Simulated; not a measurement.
# AlN (P6_3mc): mode 7 A1 against volume, fitted and tested on a withheld row

The database entry behind the starting cell differs from later determinations by our own check (inner coordinate u about 0.002 short), so it need not match the best structure at ambient conditions.

System: AlN (P6_3mc), 2 N and 2 Al in the cell. From the study “AlN (P6_3mc): zone-centre modes under pressure”.

Method: DFT PBE, scalar-relativistic, plane waves, PAW; PAW set soft_1. Settings shared by all rows: cutoff 420 eV, 9×9×6 k-mesh. These are harmonic frequencies at zero temperature: anharmonic shifts, linewidths and thermal expansion are left out. Only the zone centre was solved, so an instability at another wavevector cannot show here.

Without the LO-TO term; each mode is tracked from rest by its pattern, and modes that stay within 0.3 cm⁻¹ of each other stand once; shape and atoms are relaxed in each cell where symmetry leaves them free.

Computed values, one withheld:

| volume (Å³/atom) | mode 7 A1 (cm⁻¹) |
| --- | --- |
| 9.5766 | ? |
| 9.7894 | 663.8 |
| 10.002 | 646.0 |
| 10.215 | 628.4 |
| 10.428 | 611.1 |
| 10.534 | 602.6 |
| 10.641 | 594.2 |
| 10.853 | 577.6 |
| 11.066 | 561.5 |
| 11.279 | 545.8 |

**Question.** Choose a law, fit it, and give the withheld mode 7 A1 (volume = 9.5766 Å³/atom).

**Law.** A mode obeys ln ω = const − γ ln V where its Grüneisen parameter γ is constant; over this range γ drifts, so a cubic in u = ln(V/10.534) is fitted. In symbols, ln ω = c0 + c1 u + c2 u² + c3 u³, with mode 7 A1 in cm⁻¹.

**Fit.** Least squares on 9 rows gives c0 = 6.40129, c1 = -1.3927, c2 = -0.91171 and c3 = 1.2873.

| volume (Å³/atom) | ln ω | computed | fit | computed − fit |
| --- | --- | --- | --- | --- |
| 9.7894 | 6.4980 | 663.8 | 663.80 | 0.00 |
| 10.002 | 6.4708 | 646.0 | 646.02 | -0.02 |
| 10.215 | 6.4432 | 628.4 | 628.43 | -0.03 |
| 10.428 | 6.4153 | 611.1 | 611.11 | -0.01 |
| 10.534 | 6.4013 | 602.6 | 602.62 | -0.02 |
| 10.641 | 6.3872 | 594.2 | 594.14 | 0.06 |
| 10.853 | 6.3589 | 577.6 | 577.65 | -0.05 |
| 11.066 | 6.3306 | 561.5 | 561.50 | 0.00 |
| 11.279 | 6.3023 | 545.8 | 545.81 | -0.01 |

At u = 0 the slope gives γ = −c1 = 1.39, and γ changes by −2 c2 = 1.82 per unit of ln V.

**Prediction.** At volume = 9.5766 Å³/atom, the fit gives ln ω = 6.5246, so the law predicts 681.71 cm⁻¹. The computed value is 681.6 cm⁻¹, 0.11 below the prediction (under 0.1 % of it). The row lies beyond the fitted rows, so this is an extrapolation.

Wall times in the study that this comes from, which may hold more runs than are used here (PBE, AlN, 4 atoms, k-mesh 9×9×6, cutoff 420 eV), all on 4 threads of Arm Neoverse N1, shared host:

| run | runs | wall time |
| --- | --- | --- |
| cell relaxation | 11 | 3.1 to 10 s each |
| DFPT phonons and Raman tensors | 1 | 2.1 min |
| DFPT phonons | 9 | 42 to 45 s each |

[Hosts, paths, dates, database ids (printed as entryN), source tags and the programs' standing remarks are cut or masked in the printed files.]
